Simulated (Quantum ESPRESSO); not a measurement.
# MnPt: magnetic energy at a fixed spin moment from the difference of two Fermi levels

## What is wanted

MnPt in its tetragonal, ordered phase is an antiferromagnet used to pin magnetic layers in spin valves. A magnetic model of it may need the energy gained when manganese forms a moment. A fixed-spin-moment calculation gives this energy as a small difference of large total energies. It also gives a Fermi level for each spin channel, and these levels provide a second route to the same energy. The task is to obtain the energy at the fourth moment of a series, relative to zero moment, from the Fermi levels alone.

The cell holds one Mn and one Pt atom, so all Mn moments are parallel. The result therefore describes moment formation in a ferromagnetic arrangement. It is neither the energy of the antiferromagnetic order nor a pinning strength.

## Why the Fermi levels give the slope

Let $U$ be the density-functional energy, with orbitals $\psi_{i\sigma}$ and occupations $f_{i\sigma}$:

$$U=\sum_{i\sigma} f_{i\sigma}\langle\psi_{i\sigma}|\hat t\,|\psi_{i\sigma}\rangle+G[n_\uparrow,n_\downarrow],\qquad n_\sigma=\sum_i f_{i\sigma}|\psi_{i\sigma}|^2 .$$

Here $\hat t$ is the kinetic operator and $G$ holds all terms that depend on the density. Let one occupation change. The orbitals respond, but at self-consistency their response contributes $\sum f_{i\sigma}\varepsilon_{i\sigma}\,\delta\langle\psi_{i\sigma}|\psi_{i\sigma}\rangle$, which is zero because the norms are fixed. Only the explicit dependence remains, and this is Janak's theorem:

$$\frac{\partial U}{\partial f_{i\sigma}}=\langle\psi_{i\sigma}|\hat t+v_\sigma|\psi_{i\sigma}\rangle=\varepsilon_{i\sigma}.$$

The pseudopotentials change the form of the operators and the norm, but not the argument.

With a smearing width $w$, the quantity minimised is the free energy $E=U-w\sum s(f_{i\sigma})$. The smearing entropy obeys $w\,ds/df=\varepsilon-E_{F\sigma}$, so every state of spin $\sigma$ has

$$\frac{\partial E}{\partial f_{i\sigma}}=\varepsilon_{i\sigma}-(\varepsilon_{i\sigma}-E_{F\sigma})=E_{F\sigma}.$$

Summing over the states gives

$$dE=E_{F\uparrow}\,dN_\uparrow+E_{F\downarrow}\,dN_\downarrow .$$

From here on $E$ means this free energy; the relation does not hold for the energy extrapolated to zero width.

With $M$ counted in Bohr magnetons, $N_\uparrow=(N+M)/2$ and $N_\downarrow=(N-M)/2$. At fixed $N$, $dN_\uparrow=dM/2$ and $dN_\downarrow=-dM/2$, hence

$$h\equiv\frac{dE}{dM}=\frac{E_{F\uparrow}-E_{F\downarrow}}{2}.$$

A field $B$ acting on the spins adds $-\mu_B B M$ to the energy. The total is stationary when $\mu_B B=h$, so $h$ also measures the field that would hold the moment. At a free solution $h=0$. The difference of the Fermi levels is thus not the exchange splitting, which stays large at a free magnetic solution.

## From slopes to an energy

Reversing all spins leaves the energy unchanged, so $E(M)=E(-M)$ and $h(0)=0$. Integration gives

$$E(M_4)-E(0)=\int_0^{M_4}h\,dM .$$

Replacing $h$ by a chord on each of four intervals gives the trapezoid rule:

$$E_T=\delta M\left[\tfrac12h_0+h_1+h_2+h_3+\tfrac12h_4\right].$$

Expanding $h$ about the middle of an interval, the chord gives a curvature term $h''\delta M^3/8$ and the exact integral $h''\delta M^3/24$. The excess is $h''\delta M^3/12$ per interval. Summed over the range, it is

$$E_T-\int_0^{M_4}h\,dM\simeq\frac{\delta M^2}{12}\left[h'(M_4)-h'(0)\right].$$

With every second point, $E_{T,2}=\delta M[h_0+2h_2+h_4]$, and this error is four times as large. Eliminating it gives Simpson's rule:

$$E_S=E_T+\frac{E_T-E_{T,2}}{3}=\frac{\delta M}{3}\left[h_0+4h_1+2h_2+4h_3+h_4\right].$$

Only even powers of $\delta M$ occur in the error for a smooth $h$, so the next one is of order $\delta M^4$.

## The working

The starting structure was taken from the Crystallography Open Database. The cell is the measured one, not relaxed.

| quantity | symbol | value | unit | origin |
| --- | --- | --- | --- | --- |
| step of the moment | $\delta M$ | 0.5563 | μB | set in the calculation |

Constants: $\mu_B$ = 5.7884×10⁻⁵ eV/T.

Difference of the Fermi levels, up less down, against the fixed moment per cell (computed: Quantum ESPRESSO, LDA, k mesh 10×10×10, total moment held fixed by two Fermi levels, smearing 0.05 eV):

| point | M (μB) | E_F↑ − E_F↓ (meV) |
| --- | --- | --- |
| 0 | 0 | 0 |
| 1 | 0.5560 | −239.1 |
| 2 | 1.113 | −396.3 |
| 3 | 1.669 | −405.5 |
| 4 | 2.225 | −392.3 |

Write $\Delta_i$ for the tabulated difference at point $i$, so that $h_i=\Delta_i/2$. The first tabulated moment differs from $\delta M$ in the fourth decimal, which has no effect at the accuracy sought.

**Field at the fourth moment.**

$$B_4=\frac{\Delta_4}{2\mu_B}=\frac{-392.3\times10^{-3}\ \text{eV}}{2\times5.7884\times10^{-5}\ \text{eV/T}}=-3389\ \text{T}.$$

The negative sign means that the field must oppose the moment. Left free, the moment would grow further, so the fourth point is not the equilibrium ferromagnetic state.

**Trapezoid rule.** The three inner differences add up to $-1041$ meV, and

$$E_T=\frac{0.5563}{2}\left[-1041+\frac{-392.3}{2}\right]=-344.1\ \text{meV}.$$

**Double step.** The bracket $\Delta_2+\Delta_4/2$ is $-592.5$ meV, and

$$E_{T,2}=0.5563\times(-592.5)=-329.6\ \text{meV}.$$

**Correction for the step.**

$$\delta_T=\frac{-344.1-(-329.6)}{3}=-4.83\ \text{meV}.$$

**Simpson's rule.** The weighted inner differences, $4\Delta_1+2\Delta_2+4\Delta_3$, add up to $-3371$ meV. The final factor of one half turns differences into slopes:

$$E_S=\frac{0.5563}{3}\times\frac{-3371-392.3}{2}=-348.9\ \text{meV}.$$

This equals $E_T+\delta_T$, as it must.

| quantity | estimate | reference | unit | estimate less reference |
| --- | --- | --- | --- | --- |
| free energy at the last moment less that at zero, trapezoid | −344.1 | −352.1 (a) | meV | +8.0 (+2.3 %) |
| free energy at the last moment less that at zero, Simpson | −348.9 | −352.1 (a) | meV | +3.2 (+0.9 %) |

(a) Full calculation: Quantum ESPRESSO, LDA, k mesh 10×10×10, difference of self-consistent free energies, smearing 0.05 eV.

## The answer and its doubt

The Fermi levels give an energy of $-348.9$ meV per cell at the fourth moment, relative to zero moment. The reference is the directly computed difference of free energies in the same LDA treatment. It tests the identity and the integration, not LDA.

The trapezoid value is 8.0 meV too high. The error formula explains the sign: $h$ falls steeply near zero moment and is almost flat at the end, so the chords lie on balance above the curve. The step correction removes 4.83 meV of the miss.

The remaining 3.2 meV is also integration error: the full calculation's energies at the intermediate moments show that most of it arises between the second and third points, where the slope stops falling rather abruptly, and the rest mainly between the first and second. The finite k mesh is not a likely cause, because the identity holds on any fixed mesh. Nor is there a sign of a jump between two magnetic solutions: the moment on the Mn site grows smoothly along the series.

A numerical doubt of about 5 meV, the size of the step correction, is reasonable. It does not cover the error of LDA itself: the magnetic energy is a balance between band energy and exchange, and this balance depends on the functional.

## What would improve it

Extra moments between the first and third points would reduce the residue where it arises. The full calculation, continued to larger moments, finds that $h$ returns to zero at about 4.1 μB per cell, the free ferromagnetic moment; the same integration could be carried on to that point. For device use, a cell with opposed Mn moments and a comparison of functionals matter more than a finer integral.

## Where the formula holds

- **Temperature:** it describes electrons at a fixed smearing width. At real temperatures, fluctuations in the directions of the Mn moments take over.
- **Doping:** $N$ must stay fixed. If it changes, $dE$ gains the term $\tfrac12(E_{F\uparrow}+E_{F\downarrow})\,dN$.
- **Size and strain:** it holds for a film as well as for bulk, but with the film's own Fermi levels. If the cell changes with $M$, the work done by the stresses must be added.
- **Spin–orbit coupling:** it is left out here. It mixes the channels, appreciably so on Pt, and separate spin populations are then no longer well defined. A constrained non-collinear calculation takes over.
- **Magnetic order:** the solutions must form one continuous branch. In the antiferromagnet the total moment is zero, and the energy must be followed against the staggered moment with opposite fields on the two Mn sites.

Measured cost of this study's runs, whether or not they are used above (Quantum ESPRESSO's pw.x, SCF, LDA, spin-polarised, MnPt, 2 atoms, k-mesh 10×10×10, cutoff 544.2 eV): 12 runs, 45 to 58 s each, on 2 MPI ranks of Arm Neoverse V1, shared host.

[This study's Quantum ESPRESSO runs used version 7.5.]
